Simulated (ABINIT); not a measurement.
# Excitons of CsI (Pm-3m): kernels and approximations, part 2 of 3

Aim: the absorption spectrum of CsI (Pm-3m) with electron-hole interaction, and what each part of the kernel does.

ABINIT 10.8.3; PBE and many-body steps on it, plane waves. Known limits of the many-body steps: not at the basis limit; no spin-orbit coupling; bindings not settled in the k mesh.

So far. Step 4 (Self-energy, 4×4×4 mesh, 192 bands, screening to 149.7 …): The gap on the mesh goes from 3.88 eV to 5.66 eV, a correction of +1.78 eV. Step 5 (Excitons): The lowest state lies at 4.995 eV, 0.750 eV under the direct gap.

**6. Triplet (no exchange term)**

Level of this step: Bethe-Salpeter equation on PBE with a scissors shift, plane waves, norm-conserving pseudopotentials (ABINIT).

Contents of run.abi:

```
acell 3*1.0 Angstrom
rprim 
  4.566700000000 0.000000000000 0.000000000000
  0.000000000000 4.566700000000 0.000000000000
  0.000000000000 0.000000000000 4.566700000000
ntypat 2
znucl 55 53
natom 2
typat 1 2
xred 
  0.000000000000 0.000000000000 0.000000000000
  0.500000000000 0.500000000000 0.500000000000
pp_dirpath "pseudos"
pseudos "Cs.upf, I.upf"
ecut 31
ngkpt 4 4 4
nshiftk 1
shiftk 0 0 0
kptopt 1
chksymbreak 0
istwfk *1
occopt 1
irdwfk 1
optdriver 99
bs_calctype 1
mbpt_sciss 1.776 eV
bs_loband 6
nband 12
bs_exchange_term 0
bs_coulomb_term 11
bs_coupling 0
bs_algorithm 1
bs_freq_mesh 0 10 0.1 eV
zcut 0.15 eV
ecuteps 4
ecutwfn 15.5
inclvkb 2
irdscr 1
indata_prefix "in"
outdata_prefix "out"
tmpdata_prefix "tmp"
```

Launch:

```
> OMP_NUM_THREADS=1 mpirun -n 4 abinit run.abi > log
```

Numbers of over 12 decimals in the logs are rounded to 6 here.

The program printed:

```text
.Version 10.8.3 of ABINIT. v10.8.2 released Aug 2026.

 Symmetries : space group Pm -3 m (#221); Bravais cP (primitive cubic)
[... echo of the input left out ...]
== DATASET  1 ==================================================================
-   mpi_nproc: 4, omp_nthreads: 1 (-1 if OMP is not activated)

--- !DatasetInfo
iteration_state: {dtset: 1, }
dimensions: {natom: 2, nkpt: 10, mband: 12, nsppol: 1, nspinor: 1, nspden: 1, mpw: 1888, }
cutoff_energies: {ecut:  15.5, pawecutdg:  -1.0, }
electrons: {nelect:   1.60000000E+01, charge:   0.00000000E+00, occopt:   1.00000000E+00, tsmear:   1.00000000E-02, }

 Exciton: Calculation of dielectric properties by solving the Bethe-Salpeter equation
 in frequency domain and reciprocal space on a transitions basis set.
 Based on a program developed by L. Reining, V. Olevano, F. Sottile,
 S. Albrecht, and G. Onida. Incorporated in ABINIT by M. Giantomassi.

.Using double precision arithmetic ; gwpc =  8

[... cell and pseudopotentials left out ...]
--------------------------------------------------------------------------------

 ==== K-mesh for the wavefunctions ====
 Number of points in the irreducible wedge :    10
[... list of points left out ...]
 Together with 48 symmetry operations and time-reversal symmetry
 yields    64 points in the full Brillouin Zone.

 ==== Q-mesh for the screening function ====
 Number of points in the irreducible wedge :    10
[... list of points left out ...]
 Together with 48 symmetry operations and time-reversal symmetry
 yields    64 points in the full Brillouin Zone.

 vcoul_init : cutoff-mode = AUXILIARY_FUNCTION
 q-points for optical limit:   1
     1)      0.000010    0.000020    0.000030
 setmesh: FFT mesh size selected  =    24x   24x   24
[...]
average of density, n =  0.024895
 r_s =    2.1245
 omega_plasma =   15.2199 [eV]

. Writing resonant excitonic Hamiltonian on file out_BSR; file size=   0.00 [Gb].
 Direct diagonalization of the resonant excitonic Hamiltonian, Matrix size= 768
. Using LAPACK sequential version.
 Excitonic eigenvalues in eV up to n=   32
   4.96868   4.96926   4.96938   5.22915   5.22960   5.22978   5.27907   5.27923
   5.27947   5.29427   5.30346   5.30603   5.69112   5.69307   5.69351   5.75529
   5.75535   5.75588   5.76747   5.76797   5.76829   5.81206   5.81216   5.81231
   5.83377   5.83621   5.83642   6.03382   6.04285   6.04436   6.05783   6.05905

 First excitonic eigenvalue=    4.97 [eV]
 Last  excitonic eigenvalue=   10.27 [eV]

 GW  direct gap       5.74  0.00 [eV]
 EXC direct gap       4.97  0.00 [eV]
 EXC binding energy   0.78  0.00 [eV]

 Excitonic eigenvalues up to the GW energy gap [eV]
  1 (  4.97  0.00)
  2 (  4.97  0.00)
  3 (  4.97  0.00)
[...]
14 (  5.69  0.00)
 15 (  5.69  0.00)

 Macroscopic dielectric function:
 omega [eV] <KS_RPA_nlf>  <GW_RPA_nlf>  <BSE>
   0.0000   2.7374   0.0000   2.3361   0.0000   2.6975   0.0000
   0.1000   2.7379   0.0016   2.3363   0.0007   2.6980   0.0014
   0.2000   2.7395   0.0031   2.3370   0.0014   2.6995   0.0029
[...]
0.8000   2.7714   0.0131   2.3508   0.0056   2.7286   0.0119
   0.9000   2.7806   0.0149   2.3548   0.0063   2.7370   0.0135

 Writing KS-RPA macroscopic dielectric function without local fields to file: out_RPA_NLF_MDF
 Writing GW-RPA macroscopic dielectric function without local fields to file: out_GW_NLF_MDF
 Writing EXC Macroscopic dielectric function to file: out_EXC_MDF

== END DATASET(S) ==============================================================
================================================================================

 -outvars: echo values of variables after computation  --------
           etotal      0.0000000000E+00
            nband          12
             nkpt          10
          spgroup         221
 [... the other variables as echoed above ...]

 Calculation completed.
```

It took 22 s on 4 MPI ranks of Arm Neoverse V1, shared host; peak memory 0.43 GiB.

The lowest triplet lies at 4.969 eV; without spin-orbit coupling triplets are dark, so no spectrum is read.

**7. Beyond Tamm-Dancoff**

run.abi: that of step 6 with these lines changed.

```diff
@@ -28,5 +28,5 @@
 nband 12
-bs_exchange_term 0
+bs_exchange_term 1
 bs_coulomb_term 11
-bs_coupling 0
+bs_coupling 1
 bs_algorithm 1
```

The program printed:

```text
.Version 10.8.3 of ABINIT. v10.8.2 released Aug 2026.

 Symmetries : space group Pm -3 m (#221); Bravais cP (primitive cubic)
[... echo of the input left out ...]
== DATASET  1 ==================================================================
-   mpi_nproc: 4, omp_nthreads: 1 (-1 if OMP is not activated)

--- !DatasetInfo
iteration_state: {dtset: 1, }
dimensions: {natom: 2, nkpt: 10, mband: 12, nsppol: 1, nspinor: 1, nspden: 1, mpw: 1888, }
cutoff_energies: {ecut:  15.5, pawecutdg:  -1.0, }
electrons: {nelect:   1.60000000E+01, charge:   0.00000000E+00, occopt:   1.00000000E+00, tsmear:   1.00000000E-02, }

 Exciton: Calculation of dielectric properties by solving the Bethe-Salpeter equation
 in frequency domain and reciprocal space on a transitions basis set.
 Based on a program developed by L. Reining, V. Olevano, F. Sottile,
 S. Albrecht, and G. Onida. Incorporated in ABINIT by M. Giantomassi.

.Using double precision arithmetic ; gwpc =  8

[... cell and pseudopotentials left out ...]
--------------------------------------------------------------------------------

 ==== K-mesh for the wavefunctions ====
 Number of points in the irreducible wedge :    10
[... list of points left out ...]
 Together with 48 symmetry operations and time-reversal symmetry
 yields    64 points in the full Brillouin Zone.

 ==== Q-mesh for the screening function ====
 Number of points in the irreducible wedge :    10
[... list of points left out ...]
 Together with 48 symmetry operations and time-reversal symmetry
 yields    64 points in the full Brillouin Zone.

 vcoul_init : cutoff-mode = AUXILIARY_FUNCTION
 q-points for optical limit:   1
     1)      0.000010    0.000020    0.000030
 setmesh: FFT mesh size selected  =    24x   24x   24
[...]
q = (  0.000000  0.000000  1.373477) [r.l.u.]
 q = (  1.373477  0.000000  0.000000) [r.l.u.]
 q = (  0.000000  1.373477  0.000000) [r.l.u.]
 q = (  0.000000  0.000000  1.373477) [r.l.u.]
 Number of electrons calculated from density =   15.9999; Expected =   16.0000
 average of density, n =  0.024895
 r_s =    2.1245
 omega_plasma =   15.2199 [eV]

. Writing resonant excitonic Hamiltonian on file out_BSR; file size=   0.00 [Gb].
. Writing coupling excitonic Hamiltonian on file out_BSC; file size=   0.00 [Gb].
. Direct diagonalization of the full excitonic Hamiltonian, Matrix size= 1536
. Using LAPACK sequential version to solve FHv = ev with H positive definite.
 First excitonic eigenvalue:    5.00 [eV].
 Last  excitonic eigenvalue:   10.29 [eV].

 GW  direct gap       5.74  0.00 [eV]
 EXC direct gap       5.00  0.00 [eV]
 EXC binding energy   0.75  0.00 [eV]

 Excitonic eigenvalues up to the GW energy gap [eV]
769 (  5.00  0.00)
770 (  5.00  0.00)
771 (  5.00  0.00)
[...]
782 (  5.74  0.00)
783 (  5.74  0.00)

 Macroscopic dielectric function:
 omega [eV] <KS_RPA_nlf>  <GW_RPA_nlf>  <BSE>
   0.0000   2.7374   0.0000   2.3361   0.0000   2.4486  -0.0000
   0.1000   2.7379   0.0016   2.3363   0.0007   2.4489   0.0011
   0.2000   2.7395   0.0031   2.3370   0.0014   2.4500   0.0021
[...]
0.8000   2.7714   0.0131   2.3508   0.0056   2.4715   0.0088
   0.9000   2.7806   0.0149   2.3548   0.0063   2.4777   0.0100

 Writing KS-RPA macroscopic dielectric function without local fields to file: out_RPA_NLF_MDF
 Writing GW-RPA macroscopic dielectric function without local fields to file: out_GW_NLF_MDF
 Writing EXC Macroscopic dielectric function to file: out_EXC_MDF

== END DATASET(S) ==============================================================
================================================================================

 -outvars: echo values of variables after computation  --------
           etotal      0.0000000000E+00
            nband          12
             nkpt          10
          spgroup         221
 [... the other variables as echoed above ...]

 Calculation completed.
```

It took 55 s on 4 MPI ranks; peak memory 0.49 GiB.

This step gave:

- direct gap of the transition levels: 5.745 eV
- transitions in the window: 768
- lowest state: 5 eV
- binding of the lowest state below the direct gap: 0.7450 eV
- Coulomb term of one mesh cell: 0.7168 eV

The binding is 1.0 times the screened Coulomb term of one mesh cell (0.72 eV), so it is not shown settled.

The lowest state lies at 5.000 eV, 0.745 eV under the direct gap.

**8. RPA with local fields (no direct term)**

run.abi: that of step 7 with these lines changed.

```diff
@@ -27,8 +27,8 @@
 bs_loband 6
-nband 12
+nband 15
 bs_exchange_term 1
-bs_coulomb_term 11
-bs_coupling 1
-bs_algorithm 1
-bs_freq_mesh 0 10 0.1 eV
+bs_coulomb_term 0
+bs_coupling 0
+bs_algorithm 2
+bs_freq_mesh 0 12 0.1 eV
 zcut 0.15 eV
@@ -38,2 +38,4 @@
 irdscr 1
+bs_haydock_niter 300
+bs_haydock_tol -0.02 0
 indata_prefix "in"
```

The program printed:

```text
.Version 10.8.3 of ABINIT. v10.8.2 released Aug 2026.

 Symmetries : space group Pm -3 m (#221); Bravais cP (primitive cubic)
[... echo of the input left out ...]
== DATASET  1 ==================================================================
-   mpi_nproc: 4, omp_nthreads: 1 (-1 if OMP is not activated)

--- !DatasetInfo
iteration_state: {dtset: 1, }
dimensions: {natom: 2, nkpt: 10, mband: 15, nsppol: 1, nspinor: 1, nspden: 1, mpw: 1888, }
cutoff_energies: {ecut:  15.5, pawecutdg:  -1.0, }
[...]
0.1000   3.0021   0.0017   2.5552   0.0007   1.8163  -0.0174
   0.2000   3.0038   0.0033   2.5560   0.0015   1.8075  -0.0323
[...]
0.8000   3.0379   0.0139   2.5710   0.0061   1.7524  -0.0273
   0.9000   3.0478   0.0159   2.5754   0.0069   1.7526  -0.0227

== END DATASET(S) ==============================================================
================================================================================

 -outvars: echo values of variables after computation  --------
           etotal      0.0000000000E+00
            nband          15
             nkpt          10
          spgroup         221
 [... the other variables as echoed above ...]

 Calculation completed.
```

Run time: 5.6 s. Hardware: 4 MPI ranks; peak memory 0.34 GiB.

This step gave:

```
direct gap of the transition levels : 5.745 eV
transitions in the window           : 1344
```

**9. Dielectric constant by perturbation theory**

ε∞ sets how strongly the crystal screens. Perturbation theory gives it with local fields and without a sum over empty bands.

This step: DFT, PBE, linear response to an electric field, plane waves, norm-conserving pseudopotentials.

Contents of run.abi:

```
acell 3*1.0 Angstrom
rprim 
  4.566700000000 0.000000000000 0.000000000000
  0.000000000000 4.566700000000 0.000000000000
  0.000000000000 0.000000000000 4.566700000000
ntypat 2
znucl 55 53
natom 2
typat 1 2
xred 
  0.000000000000 0.000000000000 0.000000000000
  0.500000000000 0.500000000000 0.500000000000
pp_dirpath "pseudos"
pseudos "Cs.upf, I.upf"
ecut 31
ngkpt 6 6 6
nshiftk 1
shiftk 0.5 0.5 0.5
chksymbreak 0
ndtset 3
nband 8
occopt 1
istwfk *1
nstep 60
tolwfr1 1e-18
iscf2 -3
rfelfd2 2
kptopt2 2
getwfk2 1
tolwfr2 1e-18
rfelfd3 3
kptopt3 2
getwfk3 1
getddk3 2
tolvrs3 1e-08
rfdir 1 1 1
nqpt2 1
nqpt3 1
qpt 0 0 0
prtwf3 0
prtden 0
optforces1 0
optstress1 0
kptopt1 1
indata_prefix "in"
outdata_prefix "out"
tmpdata_prefix "tmp"
```

The program printed:

```text
.Version 10.8.3 of ABINIT. v10.8.2 released Aug 2026.

 DATASET    1 : space group Pm -3 m (#221); Bravais cP (primitive cubic)
[... echo of the input left out ...]
== DATASET  1 ==================================================================
-   mpi_nproc: 4, omp_nthreads: 1 (-1 if OMP is not activated)

--- !DatasetInfo
iteration_state: {dtset: 1, }
dimensions: {natom: 2, nkpt: 10, mband: 8, nsppol: 1, nspinor: 1, nspden: 1, mpw: 5313, }
cutoff_energies: {ecut:  31.0, pawecutdg:  -1.0, }
[...]
(from electric field response)
   if specified in the inputs, charge neutrality has been imposed
     j1       j2             matrix element
  dir pert dir pert     real part    imaginary part

[...]
2    2   3    4         0.0000000000         0.0000000000
   3    2   3    4        -1.3232591918         0.0000000000

== END DATASET(S) ==============================================================
================================================================================

 -outvars: echo values of variables after computation  --------
          spgroup         221
 [... the other variables as echoed above ...]

 Calculation completed.
```

It took 4.1 min on 4 MPI ranks; peak memory 0.59 GiB.

The field response gives a mean ε∞ of 3.35, which the model screening below takes as its input.

**10. Model screening**

This step: Bethe-Salpeter equation on PBE with a scissors shift, plane waves, norm-conserving pseudopotentials.

Contents of run.abi:

```
acell 3*1.0 Angstrom
rprim 
  4.566700000000 0.000000000000 0.000000000000
  0.000000000000 4.566700000000 0.000000000000
  0.000000000000 0.000000000000 4.566700000000
ntypat 2
znucl 55 53
natom 2
typat 1 2
xred 
  0.000000000000 0.000000000000 0.000000000000
  0.500000000000 0.500000000000 0.500000000000
pp_dirpath "pseudos"
pseudos "Cs.upf, I.upf"
ecut 31
ngkpt 4 4 4
nshiftk 1
shiftk 0 0 0
kptopt 1
chksymbreak 0
istwfk *1
occopt 1
irdwfk 1
optdriver 99
bs_calctype 1
mbpt_sciss 1.776 eV
bs_loband 6
nband 15
bs_exchange_term 1
bs_coulomb_term 21
bs_coupling 0
bs_algorithm 2
bs_freq_mesh 0 12 0.1 eV
zcut 0.15 eV
ecuteps 4
ecutwfn 15.5
inclvkb 2
mdf_epsinf 3.35
irdden 1
bs_haydock_niter 300
bs_haydock_tol -0.02 0
indata_prefix "in"
outdata_prefix "out"
tmpdata_prefix "tmp"
```

The program printed:

```text
.Version 10.8.3 of ABINIT. v10.8.2 released Aug 2026.

 Symmetries : space group Pm -3 m (#221); Bravais cP (primitive cubic)
[... echo of the input left out ...]
== DATASET  1 ==================================================================
-   mpi_nproc: 4, omp_nthreads: 1 (-1 if OMP is not activated)

--- !DatasetInfo
iteration_state: {dtset: 1, }
dimensions: {natom: 2, nkpt: 10, mband: 15, nsppol: 1, nspinor: 1, nspden: 1, mpw: 1888, }
cutoff_energies: {ecut:  15.5, pawecutdg:  -1.0, }
[...]
0.1000   3.0021   0.0017   2.5552   0.0007   2.7187   0.0011
   0.2000   3.0038   0.0033   2.5560   0.0015   2.7198   0.0022
[...]
0.8000   3.0379   0.0139   2.5710   0.0061   2.7416   0.0089
   0.9000   3.0478   0.0159   2.5754   0.0069   2.7479   0.0101

== END DATASET(S) ==============================================================
================================================================================

 -outvars: echo values of variables after computation  --------
           etotal      0.0000000000E+00
            nband          15
             nkpt          10
          spgroup         221
 [... the other variables as echoed above ...]

 Calculation completed.
```

The job ended after 57 s (4 MPI ranks; peak memory 0.44 GiB; 3.8 min of CPU time).

This step gave:

| Property | Result |
| --- | --- |
| direct gap of the transition levels | 5.745 eV |
| transitions in the window | 1344 |
| Coulomb term of one mesh cell | 0.6692 eV |

**11. Empty states on the mesh, 6×6×6 mesh, 22 bands**

This step: DFT, PBE, plane waves, norm-conserving pseudopotentials.

Contents of run.abi:

```
acell 3*1.0 Angstrom
rprim 
  4.566700000000 0.000000000000 0.000000000000
  0.000000000000 4.566700000000 0.000000000000
  0.000000000000 0.000000000000 4.566700000000
ntypat 2
znucl 55 53
natom 2
typat 1 2
xred 
  0.000000000000 0.000000000000 0.000000000000
  0.500000000000 0.500000000000 0.500000000000
pp_dirpath "pseudos"
pseudos "Cs.upf, I.upf"
ecut 31
ngkpt 6 6 6
nshiftk 1
shiftk 0.11 0.21 0.31
kptopt 3
chksymbreak 0
iscf -2
irdden 1
istwfk *1
nband 22
nbdbuf 4
tolwfr 1e-09
nstep 60
prtvol 0
indata_prefix "in"
outdata_prefix "out"
tmpdata_prefix "tmp"
```

The program printed:

```text
.Version 10.8.3 of ABINIT. v10.8.2 released Aug 2026.

 Symmetries : space group Pm -3 m (#221); Bravais cP (primitive cubic)
[... echo of the input left out ...]
== DATASET  1 ==================================================================
-   mpi_nproc: 4, omp_nthreads: 1 (-1 if OMP is not activated)

--- !DatasetInfo
iteration_state: {dtset: 1, }
dimensions: {natom: 2, nkpt: 216, mband: 22, nsppol: 1, nspinor: 1, nspden: 1, mpw: 5328, }
cutoff_energies: {ecut:  31.0, pawecutdg:  -1.0, }
[...]
-0.69849   -0.34095   -0.20993   -0.20968   -0.20947    0.04493    0.04668    0.04707
   0.19713    0.20628    0.20748    0.33464    0.33550    0.33893    0.41836    0.42508
   0.47565    0.48011    0.48521    0.48874    0.49763    0.50571
 prteigrs : prtvol=0 or 1, do not print more k-points.

== END DATASET(S) ==============================================================
================================================================================

 -outvars: echo values of variables after computation  --------
            nband          22
             nkpt         216
          spgroup         221
 [... the other variables as echoed above ...]

 Calculation completed.
```

The job ended after 4 min (4 MPI ranks; peak memory 0.65 GiB).

This step gave:

- gap: 4.003 eV
- k of the valence top: 0.0183, -0.465, -0.4483
- k of the conduction bottom: 0.0183, 0.035, 0.0517
- least direct gap: 4.083 eV
- k points computed: 216
- lowest point of the top converged band, above the valence top: 10.04 eV

On this mesh the gap is 4.003 eV.

[end of part 2 of 3]

[Paths, hosts, dates, memory and timing lines, banners, echoed tables and standing remarks are left out of the program output.]

[Logs are printed without paths, hosts, clocks, repeated set-up lines and the standing remarks that a program may print on its own settings, such as how far it seeks lower states.]

[Runs of the session that timed out or met a known fault of the program may be left out.]

[Hosts, paths, dates, database ids (printed as entryN), source tags and the programs' standing remarks are cut or masked in the printed files.]

[G0W0 gaps are taken among the corrected bands and points alone; a level outside them can change the order at an edge.]

[Where the unnamed code stands beside ABINIT at settings called matched, ABINIT's density can come from a denser mesh and the files from another edition; pairs whose starting gaps differed by over 0.03 eV were left out, so agreement reads better than it is.]
